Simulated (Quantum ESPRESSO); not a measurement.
# Magnetic state of GdSn3 from several starts, part 2 of 3

A self-consistent run ends on one state, which hangs on the start. Several orders of GdSn3 are started in Quantum ESPRESSO and their energies compared.

Quantum ESPRESSO 7.5; PBE with U = 4.8 eV on Gd f (atomic projectors); plane waves with SSSP 1.3 efficiency PBE potentials, no spin-orbit coupling.

So far: Starting point; Start 1: ferro +.

## (3) Start 2: antiferro q=(1/2,1/2,1/2) +−

This order needs a doubled cell of 8 atoms. The wavevector q is in fractions of the reciprocal vectors of the crystal's primitive cell, as the cells of these inputs are built from it; moments change sign between cells as cos(2π q·R).

File pw.in:

```
&CONTROL
  calculation = 'scf'
  prefix = 'pwscf'
  outdir = './tmp'
  pseudo_dir = './pseudo'
  disk_io = 'nowf'
/
&SYSTEM
  ibrav = 0
  celldm(1) = 8
  nat = 8
  ntyp = 3
  ecutwfc = 60
  ecutrho = 480
  nbnd = 74
  occupations = 'smearing'
  smearing = 'fd'
  degauss = 0.00734986
  nspin = 2
  starting_magnetization(1) = 0.3889
  starting_magnetization(2) = -0.3889
  starting_magnetization(3) = 0
/
&ELECTRONS
  conv_thr = 1.6d-08
  electron_maxstep = 150
  mixing_beta = 0.3
/
ATOMIC_SPECIES
Gd1   157.2500 Gd.paw.z_18.atompaw.wentzcovitch.v1.2.upf
Gd2   157.2500 Gd.paw.z_18.atompaw.wentzcovitch.v1.2.upf
Sn    118.7100 Sn_pbe_v1.uspp.F.UPF
CELL_PARAMETERS alat
   2.2062552505006    0.0000000000000    0.0000000000000
   1.1031276252503    1.1031276252503    0.0000000000000
   1.1031276252503    0.0000000000000    1.1031276252503
ATOMIC_POSITIONS crystal
Gd1     0.0000000000    0.0000000000    0.0000000000
Gd2     0.5000000000    0.0000000000    0.0000000000
Sn      0.5000000000    0.5000000000    0.5000000000
Sn      0.0000000000    0.5000000000    0.5000000000
Sn      0.0000000000    0.0000000000    0.5000000000
Sn      0.5000000000    0.0000000000    0.5000000000
Sn      0.0000000000    0.5000000000    0.0000000000
Sn      0.5000000000    0.5000000000    0.0000000000
K_POINTS automatic
2 4 4 0 0 0
HUBBARD {atomic}
U Gd1-4f 4.8000
U Gd2-4f 4.8000
```

On the command line:

```
OMP_NUM_THREADS=1 mpirun -n 4 pw.x -nk 4 -in pw.in > pw.out
```

Output:

```text
[banner, memory and clock lines left out]
Program PWSCF v.7.5 starts

     file Gd.paw.z_18.atompaw.wentzcovitch.v1.2.upf: wavefunction(s)  6S 0P 5D 0D 4F 0F renormalized
     file Gd.paw.z_18.atompaw.wentzcovitch.v1.2.upf: wavefunction(s)  6S 0P 5D 0D 4F 0F renormalized
     Message from routine setup:
     using ibrav=0 with symmetry is DISCOURAGED, use correct ibrav instead

     bravais-lattice index     =            0
     lattice parameter (alat)  =       8.0000  a.u.
     unit-cell volume          =    1374.6028 (a.u.)^3
     number of atoms/cell      =            8
     number of atomic types    =            3
     number of electrons       =       120.00
     number of Kohn-Sham states=           74
     kinetic-energy cutoff     =      60.0000  Ry
     charge density cutoff     =     480.0000  Ry
     scf convergence threshold =      1.6E-08
     mixing beta               =       0.3000
     number of iterations used =            8  plain     mixing
     Exchange-correlation= SLA  PW   PBE  PBE
                           (   1   4   3   4   0   0   0)
     Hubbard projectors: atomic
     Hubbard parameters of DFT+U (Dudarev formulation) in eV:
     U(Gd1-4f) =  4.8000
     U(Gd2-4f) =  4.8000

     Internal variables: lda_plus_u =T, lda_plus_u_kind = 0

     Internal variables: orbital_resolved =F, hub_pot_fix =F, apply_U = F

     celldm(1)=   8.000000  celldm(2)=   0.000000  celldm(3)=   0.000000
     celldm(4)=   0.000000  celldm(5)=   0.000000  celldm(6)=   0.000000

     crystal axes: (cart. coord. in units of alat)
               a(1) = (   2.206255   0.000000   0.000000 )
               a(2) = (   1.103128   1.103128   0.000000 )
               a(3) = (   1.103128   0.000000   1.103128 )

     reciprocal axes: (cart. coord. in units 2 pi/alat)
               b(1) = (  0.453257 -0.453257 -0.453257 )
               b(2) = (  0.000000  0.906513  0.000000 )
               b(3) = (  0.000000  0.000000  0.906513 )

     PseudoPot. # 1 for Gd read from file:
     Gd.paw.z_18.atompaw.wentzcovitch.v1.2.upf
     Pseudo is Projector augmented-wave + core cor, Zval = 18.0

     PseudoPot. # 2 for Gd read from file:
     Gd.paw.z_18.atompaw.wentzcovitch.v1.2.upf
     Pseudo is Projector augmented-wave + core cor, Zval = 18.0

     PseudoPot. # 3 for Sn read from file:
     Sn_pbe_v1.uspp.F.UPF
     Pseudo is Ultrasoft + core correction, Zval = 14.0

     atomic species   valence    mass     pseudopotential
     Gd1              18.00   157.25000     Gd( 1.00)
     Gd2              18.00   157.25000     Gd( 1.00)
     Sn               14.00   118.71000     Sn( 1.00)

     Starting magnetic structure
     atomic species   magnetization
     Gd1             0.389
     Gd2            -0.389
     Sn              0.000

     48 Sym. Ops., with inversion, found

   Cartesian axes

     site n.     atom                  positions (alat units)
         1        Gd1    tau(   1) = (   0.0000000   0.0000000   0.0000000  )
         2        Gd2    tau(   2) = (   1.1031276   0.0000000   0.0000000  )
         3        Sn     tau(   3) = (   2.2062553   0.5515638   0.5515638  )
         4        Sn     tau(   4) = (   1.1031276   0.5515638   0.5515638  )
         5        Sn     tau(   5) = (   0.5515638   0.0000000   0.5515638  )
         6        Sn     tau(   6) = (   1.6546914   0.0000000   0.5515638  )
         7        Sn     tau(   7) = (   0.5515638   0.5515638   0.0000000  )
         8        Sn     tau(   8) = (   1.6546914   0.5515638   0.0000000  )

     number of k points=     6  Fermi-Dirac smearing, width (Ry)=  0.0073
                       cart. coord. in units 2pi/alat
        k(    1) = (   0.0000000   0.0000000   0.0000000), wk =   0.0312500
        k(    2) = (   0.0000000   0.0000000   0.2266284), wk =   0.1875000
        k(    3) = (   0.0000000   0.0000000  -0.4532567), wk =   0.0937500
        k(    4) = (   0.0000000   0.2266284   0.2266284), wk =   0.3750000
        k(    5) = (   0.0000000   0.2266284  -0.4532567), wk =   0.1875000
        k(    6) = (  -0.2266284   0.2266284   0.2266284), wk =   0.1250000

     Dense  grid:   244433 G-vectors     FFT dimensions: ( 125,  90,  90)

     Smooth grid:    86307 G-vectors     FFT dimensions: (  90,  64,  64)

     Generating pointlists ...
     new r_m :   0.3218 (alat units)  2.5741 (a.u.) for type    1
     new r_m :   0.3218 (alat units)  2.5741 (a.u.) for type    2
     new r_m :   0.3218 (alat units)  2.5741 (a.u.) for type    3

     Initial potential from superposition of free atoms

     starting charge     113.9894, renormalised to     120.0000

     STARTING HUBBARD OCCUPATIONS:

     =================== HUBBARD OCCUPATIONS ===================
     ------------------------ ATOM    1 ------------------------
     Tr[ns(  1)] (up, down, total) =   7.00000  0.00000  7.00000
     Atomic magnetic moment for atom   1 =   7.00000
     [... lines left out ...]
     ------------------------ ATOM    2 ------------------------
     Tr[ns(  2)] (up, down, total) =   0.00000  7.00000  7.00000
     Atomic magnetic moment for atom   2 =  -7.00000
     [... lines left out ...]
     Number of occupied Hubbard levels =   14.0000

     Atomic wfc used for Hubbard projectors are NOT orthogonalized

     Starting wfcs are  118 randomized atomic wfcs
     Checking if some PAW data can be deallocated...

     Self-consistent Calculation

     iteration #  1     ecut=    60.00 Ry     beta= 0.30
     Davidson diagonalization with overlap
     ethr =  1.00E-02,  avg # of iterations =  3.8

     =================== HUBBARD OCCUPATIONS ===================
     ------------------------ ATOM    1 ------------------------
     Tr[ns(  1)] (up, down, total) =   6.06388  0.02032  6.08420
     Atomic magnetic moment for atom   1 =   6.04356
     [... lines left out ...]
     ------------------------ ATOM    2 ------------------------
     Tr[ns(  2)] (up, down, total) =   0.01983  5.06949  5.08933
     Atomic magnetic moment for atom   2 =  -5.04966
     [... lines left out ...]
     Number of occupied Hubbard levels =   11.1735

     total energy              =   -2343.36860144 Ry
     estimated scf accuracy    <      12.39375733 Ry

     total magnetization       =     0.99 Bohr mag/cell
     absolute magnetization    =    12.37 Bohr mag/cell

     iteration #  2     ecut=    60.00 Ry     beta= 0.30
     Davidson diagonalization with overlap
     ethr =  1.00E-02,  avg # of iterations =  3.7

     total energy              =   -2340.86175899 Ry
     estimated scf accuracy    <      57.97883235 Ry

     total magnetization       =     1.91 Bohr mag/cell
     absolute magnetization    =     4.59 Bohr mag/cell

     [... further iterations left out ...]

     iteration # 16     ecut=    60.00 Ry     beta= 0.30
     Davidson diagonalization with overlap
     ethr =  1.32E-09,  avg # of iterations =  3.7

     total energy              =   -2347.68247889 Ry
     estimated scf accuracy    <       0.00000024 Ry

     total magnetization       =    -0.00 Bohr mag/cell
     absolute magnetization    =    14.63 Bohr mag/cell

     iteration # 17     ecut=    60.00 Ry     beta= 0.30
     Davidson diagonalization with overlap
     ethr =  2.03E-10,  avg # of iterations =  5.7

     Magnetic moment per site  (integrated on atomic sphere of radius R)
     atom   1 (R=0.322)  charge= 16.0846  magn=  7.1414
     atom   2 (R=0.322)  charge= 16.0845  magn= -7.1414
     atom   3 (R=0.322)  charge= 12.7253  magn= -0.0000
     atom   4 (R=0.322)  charge= 12.7253  magn= -0.0000
     atom   5 (R=0.322)  charge= 12.7253  magn= -0.0000
     atom   6 (R=0.322)  charge= 12.7253  magn= -0.0000
     atom   7 (R=0.322)  charge= 12.7253  magn= -0.0000
     atom   8 (R=0.322)  charge= 12.7253  magn= -0.0000

     End of self-consistent calculation

     =================== HUBBARD OCCUPATIONS ===================
     ------------------------ ATOM    1 ------------------------
     Tr[ns(  1)] (up, down, total) =   7.00160  0.04566  7.04726
     Atomic magnetic moment for atom   1 =   6.95594
     [... lines left out ...]
     ------------------------ ATOM    2 ------------------------
     Tr[ns(  2)] (up, down, total) =   0.04563  7.00160  7.04723
     Atomic magnetic moment for atom   2 =  -6.95597
     [... lines left out ...]
     Number of occupied Hubbard levels =   14.0945

     [... lines left out ...]
     the Fermi energy is    13.3310 ev

!    total energy              =   -2347.68247899 Ry
     estimated scf accuracy    <       0.00000001 Ry
     smearing contrib. (-TS)   =      -0.01209080 Ry
     internal energy E=F+TS    =   -2347.67038819 Ry

     The total energy is F=E-TS. E is the sum of the following terms:
     one-electron contribution =    -471.23848011 Ry
     hartree contribution      =     329.02479563 Ry
     xc contribution           =    -333.07644827 Ry
     ewald contribution        =    -941.28573227 Ry
     Hubbard energy            =       0.01542484 Ry
     one-center paw contrib.   =    -931.10994801 Ry

     total magnetization       =    -0.00 Bohr mag/cell
     absolute magnetization    =    14.63 Bohr mag/cell

     convergence has been achieved in  17 iterations
```

It took 3.4 min on 4 MPI ranks of Arm Neoverse V2, shared host; peak memory 3.3 GiB.

Spin moment in the atom's sphere by atom:

```tsv
atom	spin moment in the atom's sphere (μB)
Gd1	7.14
Gd2	-7.14
Sn3	0.00
Sn4	0.00
Sn5	0.00
Sn6	0.00
Sn7	0.00
Sn8	0.00
```

This step gave:

| Quantity | Value |
| --- | --- |
| smearing term TS | 0.1645 eV |
| magnetization | 0 μB |
| absolute magnetization | 14.63 μB |
| final state | antiferromagnetic |

## (4) Run 3, typed as antiferro q=(0,0,1/2) +−

The cell is doubled to 8 atoms to hold this order.

File pw.in:

```
&CONTROL
  calculation = 'scf'
  prefix = 'pwscf'
  outdir = './tmp'
  pseudo_dir = './pseudo'
  disk_io = 'nowf'
/
&SYSTEM
  ibrav = 0
  celldm(1) = 8
  nat = 8
  ntyp = 3
  ecutwfc = 60
  ecutrho = 480
  nbnd = 74
  occupations = 'smearing'
  smearing = 'fd'
  degauss = 0.00734986
  nspin = 2
  starting_magnetization(1) = 0.3889
  starting_magnetization(2) = -0.3889
  starting_magnetization(3) = 0
/
&ELECTRONS
  conv_thr = 1.6d-08
  electron_maxstep = 150
  mixing_beta = 0.3
/
ATOMIC_SPECIES
Gd1   157.2500 Gd.paw.z_18.atompaw.wentzcovitch.v1.2.upf
Gd2   157.2500 Gd.paw.z_18.atompaw.wentzcovitch.v1.2.upf
Sn    118.7100 Sn_pbe_v1.uspp.F.UPF
CELL_PARAMETERS alat
   1.1031276252503    0.0000000000000    0.0000000000000
   0.0000000000000    1.1031276252503    0.0000000000000
   0.0000000000000    0.0000000000000    2.2062552505006
ATOMIC_POSITIONS crystal
Gd1     0.0000000000    0.0000000000    0.0000000000
Gd2     0.0000000000    0.0000000000    0.5000000000
Sn      0.0000000000    0.5000000000    0.2500000000
Sn      0.0000000000    0.5000000000    0.7500000000
Sn      0.5000000000    0.0000000000    0.2500000000
Sn      0.5000000000    0.0000000000    0.7500000000
Sn      0.5000000000    0.5000000000    0.0000000000
Sn      0.5000000000    0.5000000000    0.5000000000
K_POINTS automatic
4 4 2 0 0 0
HUBBARD {atomic}
U Gd1-4f 4.8000
U Gd2-4f 4.8000
```

Output:

```text
     [... lines left out ...]
Program PWSCF v.7.5 starts
     [... lines left out ...]
     number of atoms/cell      =            8
     [... lines left out ...]
     number of electrons       =       120.00
     number of Kohn-Sham states=           74
     kinetic-energy cutoff     =      60.0000  Ry
     charge density cutoff     =     480.0000  Ry
     scf convergence threshold =      1.6E-08
     [... lines left out ...]
     16 Sym. Ops., with inversion, found
     [... lines left out ...]
     number of k points=    12  Fermi-Dirac smearing, width (Ry)=  0.0073
     [... lines left out ...]
     iteration # 18     ecut=    60.00 Ry     beta= 0.30
     [... lines left out ...]
     Magnetic moment per site  (integrated on atomic sphere of radius R)
     atom   1 (R=0.322)  charge= 16.0861  magn=  7.1627
     atom   2 (R=0.322)  charge= 16.0861  magn= -7.1629
     atom   3 (R=0.322)  charge= 12.7247  magn= -0.0000
     atom   4 (R=0.322)  charge= 12.7247  magn= -0.0000
     atom   5 (R=0.322)  charge= 12.7247  magn= -0.0000
     atom   6 (R=0.322)  charge= 12.7247  magn= -0.0000
     atom   7 (R=0.322)  charge= 12.7246  magn= -0.0194
     atom   8 (R=0.322)  charge= 12.7245  magn=  0.0194
     [... lines left out ...]
     Tr[ns(  1)] (up, down, total) =   7.00154  0.04617  7.04771
     [... lines left out ...]
     Tr[ns(  2)] (up, down, total) =   0.04617  7.00154  7.04771
     [... lines left out ...]
     the Fermi energy is    13.3291 ev
!    total energy              =   -2347.68371884 Ry
     estimated scf accuracy    <       0.00000001 Ry
     smearing contrib. (-TS)   =      -0.01143415 Ry
     [... lines left out ...]
     total magnetization       =    -0.00 Bohr mag/cell
     absolute magnetization    =    14.82 Bohr mag/cell
     convergence has been achieved in  18 iterations
```

It took 4.5 min on 4 MPI ranks; peak memory 3.4 GiB; 18 min of CPU time.

Spin moment in the atom's sphere by atom:

```tsv
atom	spin moment in the atom's sphere (μB)
Gd1	7.16
Gd2	-7.16
Sn3	0.00
Sn4	0.00
Sn5	0.00
Sn6	0.00
Sn7	-0.02
Sn8	0.02
```

Numbers from this step:

```yaml
smearing_term_ts: 0.1556 eV
magnetization: 0 μB
absolute_magnetization: 14.82 μB
final_state: antiferromagnetic
```

[end of part 2 of 3]

[Logs and program files are shortened in this print: banners, set-up blocks, solver, clock and traceback lines can be left out without a mark of their own.]

[Logs are printed without paths, hosts, clocks, repeated set-up lines and the standing remarks that a program may print on its own settings, such as how far it seeks lower states.]

[Hosts, paths, dates, database ids (printed as entryN), source tags and the programs' standing remarks are cut or masked in the printed files.]

[Where a cell is said to come from a database of computed structures, the database is the Materials Project.]
